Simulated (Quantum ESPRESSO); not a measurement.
# Bilayer T-SnO2: surface electronic structure, part 2 of 2

Wanted: the bands by layer, the work function or ionisation potential, and valence spectra of bilayer T-SnO2.

Quantum ESPRESSO 7.5; DFT, PBEsol, plane waves, ultrasoft GBRV pseudopotentials, scalar-relativistic (the session's first sound run).

So far. Step 2 (The crystal that the slab is cut from): The run ends at a pressure of -4.94 GPa, with forces up to 0.37 eV/Å.

## Step 6: Bands by layer (continued)

States with weight above 0.08 nearest the zero at K of the zone, within the window kept, -6.8 to 4.6 eV (levels that the program groups as degenerate share a row):

| E (eV) | weight, total | weight, top | weight, middle |
| --- | --- | --- | --- |
| -6.74 | 2.00 | 0.60 | 0.79 |
| -4.06 | 1.00 | 0.18 | 0.64 |
| -3.82 | 2.00 | 0.75 | 0.49 |
| -3.62 | 1.00 | 0.22 | 0.56 |
| -2.75 | 2.00 | 0.57 | 0.86 |
| -0.39 | 1.00 | 0.38 | 0.24 |
| -0.33 | 2.00 | 0.43 | 1.14 |
| -0.14 | 1.00 | 0.35 | 0.30 |

States with weight above 0.08 nearest the zero at Γ of the zone, within the window kept, -6.8 to 4.6 eV (levels that the program groups as degenerate share a row):

| E (eV) | weight, total | weight, top | weight, middle |
| --- | --- | --- | --- |
| -3.85 | 1.00 | 0.28 | 0.44 |
| -3.50 | 1.00 | 0.32 | 0.36 |
| -1.54 | 2.00 | 0.32 | 1.37 |
| -1.36 | 2.00 | 0.52 | 0.96 |
| -1.34 | 1.00 | 0.29 | 0.42 |
| -1.01 | 2.00 | 0.77 | 0.46 |
| -0.94 | 2.00 | 0.56 | 0.87 |
| -0.30 | 1.00 | 0.34 | 0.32 |
| 2.11 | 1.00 | 0.32 | 0.35 |
| 3.19 | 1.00 | 0.30 | 0.41 |

States with weight above 0.08 nearest the zero at M of the zone, within the window kept, -6.8 to 4.6 eV (levels that the program groups as degenerate share a row):

| E (eV) | weight, total | weight, top | weight, middle |
| --- | --- | --- | --- |
| -4.61 | 1.00 | 0.28 | 0.44 |
| -4.25 | 1.00 | 0.31 | 0.39 |
| -3.35 | 1.00 | 0.26 | 0.48 |
| -3.15 | 1.00 | 0.30 | 0.40 |
| -1.56 | 1.00 | 0.30 | 0.40 |
| -1.07 | 1.00 | 0.24 | 0.53 |
| -0.68 | 1.00 | 0.29 | 0.42 |
| -0.62 | 1.00 | 0.36 | 0.29 |
| -0.44 | 1.00 | 0.26 | 0.49 |
| -0.05 | 1.00 | 0.30 | 0.39 |

## Step 7: With spin–orbit coupling: self-consistent run

This step: DFT, PBEsol, plane waves, norm-conserving PseudoDojo pseudopotentials, with spin-orbit coupling (Quantum ESPRESSO 7.5).

Spin–orbit coupling splits and shifts levels of heavy atoms, so the bands are solved again with spinors.

scf.in

```
&control
  calculation = 'scf'
  prefix = 'pes'
  outdir = './tmp'
  pseudo_dir = './pp'
  tprnfor = .true.
/
&system
  ibrav = 0
  nat = 6
  ntyp = 2
  ecutwfc = 84.0
  ecutrho = 336.0
  occupations = 'smearing'
  nbnd = 68
  smearing = 'fd'
  degauss = 0.00147
  noncolin = .true.
  lspinorb = .true.
/
&electrons
  conv_thr = 6e-09
  mixing_beta = 0.3
  electron_maxstep = 120
  mixing_mode = 'local-TF'
/
ATOMIC_SPECIES
O 15.9990 O.upf
Sn 118.7100 Sn.upf
CELL_PARAMETERS angstrom
 3.234186100 0.000000000 0.000000000
 -1.617093050 2.800886020 0.000000000
 0.000000000 0.000000000 21.831338350
ATOMIC_POSITIONS crystal
O 0.666666670 0.333333330 0.639743120
Sn 0.000000000 1.000000000 0.594510610
O 0.333333330 0.666666670 0.550075390
O 0.000000000 0.000000000 0.449924610
Sn 0.333333330 0.666666670 0.405489390
O 0.666666670 0.333333330 0.360256880
K_POINTS automatic
12 12 1 0 0 0
```

Run with:

```console
$ OMP_NUM_THREADS=1 mpirun -n 8 pw.x -nk 8 -in scf.in > scf.out
```

Run time: 3.4 min. Hardware: 8 MPI ranks of Arm Neoverse V2, shared host; 27 min of CPU time.

Numbers from this step:

```yaml
free_energy: -6071.6290 eV
fermi_energy: -1.129 eV
gap_on_the_k_mesh: 2.086 eV
```

## Step 8: With spin–orbit coupling: planar potential

pp.in

```
&inputpp
  prefix = 'pes'
  outdir = './tmp'
  filplot = 'v.dat'
  plot_num = 11
/
```

average.in

```
1
v.dat
1.0
400
3
3.779
```

Run with:

```console
$ OMP_NUM_THREADS=1 pp.x -in pp.in > pp.out
$ OMP_NUM_THREADS=1 average.x < average.in > average.out
```

It took 1.6 s on 1 MPI rank.

This step gave:

- ionisation potential, upper face: 8.175 eV
- upper vacuum level less the lowest empty level (Kohn–Sham affinity): 6.089 eV
- ionisation potential, lower face: 8.175 eV

From the valence-band maximum. The planar mean, electrostatic potential by z:

| z (Å) | planar mean, electrostatic potential (eV) |
| --- | --- |
| 0.0 | 8.17 |
| 0.5 | 8.17 |
| 1.0 | 8.17 |
| 1.5 | 8.17 |
| 2.0 | 8.17 |
| 2.5 | 8.17 |
| 3.0 | 8.17 |
| 3.5 | 8.17 |
| 4.0 | 8.17 |
| 4.5 | 8.17 |
| 5.0 | 8.17 |
| 5.5 | 8.17 |
| 6.0 | 8.14 |
| 6.5 | 7.99 |
| 7.0 | 7.04 |
| 7.5 | 1.36 |
| 8.0 | -7.20 |
| 8.5 | -12.4 |
| 9.0 | -15.1 |
| 9.5 | -9.04 |
| 10.0 | -2.96 |
| 10.5 | 5.72 |
| 11.0 | 7.09 |
| 11.5 | 3.80 |
| 12.0 | -5.93 |
| 12.5 | -10.7 |
| 13.0 | -15.7 |
| 13.5 | -9.98 |
| 14.0 | -5.28 |
| 14.5 | 4.34 |
| 15.0 | 7.56 |
| 15.5 | 8.07 |
| 16.0 | 8.16 |
| 16.5 | 8.17 |
| 17.0 | 8.17 |
| 17.5 | 8.17 |
| 18.0 | 8.17 |
| 18.5 | 8.17 |
| 19.0 | 8.17 |
| 19.5 | 8.17 |
| 20.0 | 8.17 |
| 20.5 | 8.17 |
| 21.0 | 8.17 |
| 21.5 | 8.17 |

## Step 9: With spin–orbit coupling

The bands are solved at chosen points on the fixed potential.

bands.in

```
&control
  calculation = 'bands'
  prefix = 'pes'
  outdir = './tmp'
  pseudo_dir = './pp'
  verbosity = 'high'
/
&system
  ibrav = 0
  nat = 6
  ntyp = 2
  ecutwfc = 84.0
  ecutrho = 336.0
  occupations = 'smearing'
  nbnd = 68
  smearing = 'fd'
  degauss = 0.00147
  noncolin = .true.
  lspinorb = .true.
/
&electrons
  conv_thr = 6e-09
  mixing_beta = 0.3
  electron_maxstep = 120
  mixing_mode = 'local-TF'
  diago_full_acc = .true.
/
ATOMIC_SPECIES
O 15.9990 O.upf
Sn 118.7100 Sn.upf
CELL_PARAMETERS angstrom
 3.234186100 0.000000000 0.000000000
 -1.617093050 2.800886020 0.000000000
 0.000000000 0.000000000 21.831338350
ATOMIC_POSITIONS crystal
O 0.666666670 0.333333330 0.639743120
Sn 0.000000000 1.000000000 0.594510610
O 0.333333330 0.666666670 0.550075390
O 0.000000000 0.000000000 0.449924610
Sn 0.333333330 0.666666670 0.405489390
O 0.666666670 0.333333330 0.360256880
K_POINTS crystal
61
 0.33333333 0.33333333 0.00000000 1
 0.31666667 0.31666667 0.00000000 1
 0.30000000 0.30000000 0.00000000 1
 0.28333333 0.28333333 0.00000000 1
 0.26666667 0.26666667 0.00000000 1
 0.25000000 0.25000000 0.00000000 1
 ! [... 53 more points ...]
 0.34166667 0.31666667 0.00000000 1
 0.33333333 0.33333333 0.00000000 1
```

Run with:

```console
$ OMP_NUM_THREADS=1 mpirun -n 8 pw.x -nk 8 -in bands.in > bands.out
```

It took 5 min on 8 MPI ranks; 40 min of CPU time.

Numbers from this step:

* gap on the path: 2.086 eV
* least direct gap on the path: 2.377 eV
* valence top on path: 1.00e-4 eV

The electronic bands at the labelled points (eV, zero at the valence-band maximum; v1 is the highest filled band, c1 the lowest empty one):

| point | v4 | v3 | v2 | v1 | c1 | c2 |
| --- | --- | --- | --- | --- | --- | --- |
| K | -0.33 | -0.33 | -0.14 | -0.14 | 6.10 | 6.10 |
| halfway | -0.35 | -0.35 | 0.00 | 0.00 | 4.74 | 4.74 |
| Γ | -0.96 | -0.96 | -0.29 | -0.29 | 2.09 | 2.09 |
| halfway | -0.44 | -0.44 | -0.06 | -0.06 | 4.30 | 4.30 |
| M | -0.46 | -0.46 | -0.05 | -0.05 | 5.06 | 5.06 |
| halfway | -0.26 | -0.26 | -0.04 | -0.04 | 5.59 | 5.59 |
| K | -0.33 | -0.33 | -0.14 | -0.14 | 6.10 | 6.10 |

The path shows an indirect gap of 2.09 eV (valence top between K and Γ, conduction bottom at Γ). The least direct gap is 2.38 eV.

## Step 10: Summary of results

```
ionisation potential          : 8.17 eV
electron affinity (Kohn–Sham) : 6.06 eV
```

The valence top of bilayer T-SnO2 lies 8.17 eV below the vacuum and the lowest empty level 6.06 eV without spin–orbit coupling (8.17 and 6.09 eV with it). The gap on the path is indirect, from a point between K and Γ to Γ; with spin–orbit coupling it is indirect, from a point between K and Γ to Γ, 2.09 eV. The scalar-relativistic gap is 0.24 eV wider than in the crystal as given, the usual direction, since the bands that disperse along the stacking narrow in few sheets; relaxation of the sheet may add to it. The structure comes from a computed Materials Project entry, not from a measurement. The in-plane lattice is the parent's, not this functional's own, and band edges are sensitive to such strain. The affinity uses the Kohn–Sham gap, which is too small, so the true affinity is lower and the true ionisation potential usually higher.

[Logs are printed without paths, hosts, clocks, repeated set-up lines and the standing remarks that a program may print on its own settings, such as how far it seeks lower states.]

[Hosts, paths, dates, database ids (printed as entryN), source tags and the programs' standing remarks are cut or masked in the printed files.]

[Maps of the electrostatic potential energy from the unnamed code leave out the sawtooth potential of an applied field or a dipole correction, so their vacuum need not be flat; work functions include it.]
